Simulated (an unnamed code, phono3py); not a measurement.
# NaCl (Fm-3m): thermal conductivity with phono3py, part 5 of 5

Aim: with force constants in hand, see how mesh, solver, isotopes and boundaries change the conductivity of NaCl.

What experiment has found for this phase:
- thermal conductivity 7.1 W/m/K near room temperature (given in “Combining the AFLOW GIBBS and Elastic Libraries to efficiently and robustly screen thermo-mechanical properties of solids”, 2017, arXiv:1611.05714)
- thermal conductivity 7.1 W/m/K near room temperature (given in “Predicting the lattice thermal conductivity of solids by solving the Boltzmann transport equation: AFLOW - AAPL an automated, accurate and efficient framework”, 2017, arXiv:1611.05481)

phono3py 4.10.0; DFT LDA, scalar-relativistic, plane waves, PAW; phono3py on the unnamed code's force constants.

So far, κ at 300 K (W/m/K): step 2 (relaxation-time solution) 9.16; step 17 (Gaussian smearing, third order supercell 3×3×3, supercell 6×6×6 (run 2)) 8.85; step 19 (without the dipole term, third order supercell 3×3×3, supercell 6×6×6) 9.22; step 20 (a changed mass, third order supercell 3×3×3, supercell 6×6×6) 11.3; step 21 (mass disorder, third order supercell 3×3×3, supercell 6×6×6) 6.2.

The database entry behind the starting cell differs from later determinations by our own check (an axis about 0.4 % short against later determinations), so it need not match the best structure at ambient conditions.

### Step 22. An input with a fault, third order supercell 3×3×3, supercell 6×6×6

This input was changed on purpose, to see how the program answers.

The input, phono3py.yaml:

```yaml
phono3py:
  version: "4.10.0"
  frequency_unit_conversion_factor: 15.633302
  symmetry_tolerance: 1.00000e-05

physical_unit:
  atomic_mass: "AMU"
  length: "angstrom"

space_group:
  type: "Fm-3m"
  number: 225
  Hall_symbol: "-F 4 2 3"

primitive_matrix:
- [  1.000000000000000,  0.000000000000000,  0.000000000000000 ]
- [  0.000000000000000,  1.000000000000000,  0.000000000000000 ]
- [  0.000000000000000,  0.000000000000000,  1.000000000000000 ]

supercell_matrix:
- [   3,   0,   0 ]
- [   0,   3,   0 ]
- [   0,   0,   3 ]

# [primitive_cell block left out]
unit_cell:
  lattice:
  - [     0.000000000000000,     2.732195184000000,     2.732195184000000 ] # a
  - [     2.732195184000000,     0.000000000000000,     2.732195184000000 ] # b
  - [     2.732195184000000,     2.732195184000000,     0.000000000000000 ] # c
  points:
  - symbol: Na # 1
    coordinates: [  0.000000000000000,  0.000000000000000,  0.000000000000000 ]
    mass: 22.989769
    reduced_to: 1
  - symbol: Cl # 2
    coordinates: [  0.500000000000000,  0.500000000000000,  0.500000000000000 ]
    mass: 35.450000
    reduced_to: 2

# [supercell block left out]
phonon_supercell_matrix:
- [   6,   0,   0 ]
- [   0,   6,   0 ]
- [   0,   0,   6 ]

# [phonon_primitive_cell block left out]
# [phonon_supercell block left out]
nac:
  born_effective_charge:
  - # 1 (Na)
    - [  1.071734478313950,  0.000000000000000,  0.000000000000000 ]
    - [  0.000000000000000,  1.071734478313950,  0.000000000000000 ]
    - [  0.000000000000000,  0.000000000000000,  1.071734478313950 ]
  - # 2 (Cl)
    - [ -1.071734478313950,  0.000000000000000,  0.000000000000000 ]
    - [  0.000000000000000, -1.071734478313950,  0.000000000000000 ]
    - [  0.000000000000000,  0.000000000000000, -1.071734478313950 ]
  dielectric_constant:
    - [  2.667228627489621,  0.000000000000000,  0.000000000000000 ]
    - [  0.000000000000000,  2.667228627489621,  0.000000000000000 ]
    - [  0.000000000000000,  0.000000000000000,  2.667228627489621 ]
  unit_conversion_factor: 14.399645
```

The run is started by

```sh
phono3py phono3py.yaml --mesh 11 11 11 --br --ts 1
```

What it wrote:

```text
[banner, memory and clock lines left out]
Rust backend (phonors) using rayon (8 threads).
Running in phono3py.load mode.
Spglib version 2.8.0
----------------------------- General settings -----------------------------
Run mode: conductivity-RTA
HDF5 data compression filter: gzip
Crystal structure was read from "phono3py.yaml".
Supercell (dim): [3 3 3]
Phonon supercell (dim-fc2): [6 6 6]
Primitive matrix:
  [1. 0. 0.]
  [0. 1. 0.]
  [0. 0. 1.]
Spacegroup: Fm-3m (225)
Use -v option to watch primitive cell, unit cell, and supercell structures.
NAC parameters were read from "phono3py.yaml".
fc3 was read from "fc3.hdf5".
fc2 was read from "fc2.hdf5".
----------------------------- Force constants ------------------------------
Max drift of fc3: 0.00000000 (zzz) 0.00000000 (zzz) 0.00000000 (zzz)
Max drift of fc2: 0.00000000 (xx) 0.00000000 (xx)
--------------------------- Calculation settings ---------------------------
Non-analytical term correction (NAC): True
NAC unit conversion factor:  14.39964
BZ integration: Tetrahedron-method
Temperature:  1.0
Cutoff frequency: 0.01
Mesh sampling: [ 11 11 11 ]
Generating grid system ... [ 11 11 11 ]
fc3-r2q-transformation over three atoms: True
--------------------------- Phonon calculations ----------------------------
  PRB 50, 13035(R) (1994), PRB 55, 10355 (1997)
  G-cutoff distance: 1.21, Number of G-points: 307, Lambda: 0.21
Running harmonic phonon calculations...
-------------------- Lattice thermal conductivity (RTA) --------------------
Running heat capacity calculations...
Running velocity calculations...
======================= Grid point 0 (1/56) =======================
q-point: ( 0.00  0.00  0.00)
Boundary mean free path (millimeter): 1000.000
Number of triplets: 56
Frequency     group velocity (x, y, z)     |gv|
  -0.000   (   0.000    0.000    0.000)    0.000
  -0.000   (   0.000    0.000    0.000)    0.000
  -0.000   (   0.000    0.000    0.000)    0.000
   5.645   (   0.000    0.000    0.000)    0.000
   5.645   (   0.000    0.000    0.000)    0.000
   5.645   (   0.000    0.000    0.000)    0.000
======================= Grid point 1 (2/56) =======================
q-point: ( 0.09  0.00  0.00)
Boundary mean free path (millimeter): 1000.000
Number of triplets: 146
Frequency     group velocity (x, y, z)     |gv|
   0.896   ( -17.705   17.705   17.705)   30.666
   0.896   ( -17.705   17.705   17.705)   30.666
   1.303   ( -25.729   25.729   25.729)   44.564
   5.601   (   1.698   -1.698   -1.698)    2.940
   5.601   (   1.698   -1.698   -1.698)    2.940
   8.032   (   2.043   -2.043   -2.043)    3.538
[53 grid points left out]
======================= Grid point 310 (56/56) =======================
q-point: (-0.27  0.45  0.18)
Boundary mean free path (millimeter): 1000.000
Number of triplets: 366
Frequency     group velocity (x, y, z)     |gv|
   3.389   (  -5.536   14.330   -0.000)   15.362
   3.537   (   2.430  -12.060    0.000)   12.302
   4.403   (  -5.300   13.240   -0.000)   14.261
   5.167   (  -0.112   -9.324    0.000)    9.325
   6.053   (   3.691    2.443   -0.000)    4.426
   6.128   (   0.798   -2.975    0.000)    3.080
=================== End of collection of collisions ===================
----------- Thermal conductivity (W/m-k) with tetrahedron method -----------
#  T(K)        xx         yy         zz         yz         xz         xy
    1.0       0.000      0.000      0.000     -0.000     -0.000      0.000

Thermal conductivity related properties were written into
"kappa-m111111.hdf5".
Summary of calculation was written in "phono3py.yaml".
```

Run time: 7.3 s. Hardware: 8 threads of Arm Neoverse N1, shared host; peak memory 0.25 GiB; 17 s of CPU time.

The run finished. A setting was moved off its sound value on purpose, so it serves as a test and not as the result.

The fault put into the input: 1 K on a mesh that holds no mode populated at that temperature.

### Step 23. What came out

| Quantity | Value |
| --- | --- |
| κ at 300 K, RTA, natural isotopes, mesh 19×19×19 | 9.16 W/m/K |
| κ at 300 K, RTA, pure, mesh 19×19×19 | 9.56 W/m/K |
| κ at 300 K, LBTE, mesh 19×19×19 | 11 W/m/K |
| κ at 300 K, with coherences, mesh 19×19×19 | 9.29 W/m/K |
| κ at 300 K, no dipole term, mesh 19×19×19 | 9.22 W/m/K |

What this shows: On these constants κ of NaCl at 300 K is 9.16 W/(m K) in the base run, by relaxation time; smearing and coherences move that between 8.85 and 9.29. The full solution gives 11 W/(m K) (phono3py, mesh 19×19×19). On the same constants and mesh the unnamed code's figure, which includes its coherence part, and phono3py's, which doesn't, differ by up to 5.6 %; with phono3py's own coherence part added, which is defined differently, the largest difference is 0.15 %. The last step of the mesh series (17 to 23) moves κ at 300 K by +0.1 %, while the coarsest mesh gives 110 % of the densest value. Normal processes make 62 % of the three-phonon scattering at 300 K, weighting modes by their heat capacity. A boundary length of 0.1 µm leaves 82 % of κ at 300 K. A boundary length of 0.3 µm leaves 91 % of κ at 300 K. Scaling the mass of Cl by 0.8 at fixed force constants, a model exercise, multiplies the isotope-free κ by 1.18. A mass variance of 0.01 on the Cl sites leaves 68 % of the base value. A measured thermal conductivity near room temperature is 7.1 W/m/K (arXiv:1611.05714); the calculated 11 W/m/K differs by +55 %. The relaxed cell is 8 % smaller in volume than the database cell, which stiffens most phonons and usually raises κ; no run here tested that. Four-phonon, defect and boundary scattering, which are left out, would lower the calculated value; thermal expansion is left out too. The cell of these runs is 8 % smaller in volume than the database cell; frequencies and all that rests on them shift with it.

[Logs are printed without paths, hosts, clocks, repeated set-up lines and the standing remarks that a program may print on its own settings, such as how far it seeks lower states.]

[Hosts, paths, dates, database ids (printed as entryN), source tags and the programs' standing remarks are cut or masked in the printed files.]

[A step with changed settings may run another functional than the one named; its input shows which.]

[Pressures of single members of a volume series are the stress at the run's cutoff; with an incomplete basis they can lie off −dE/dV of the same runs, and they are not shown converged.]
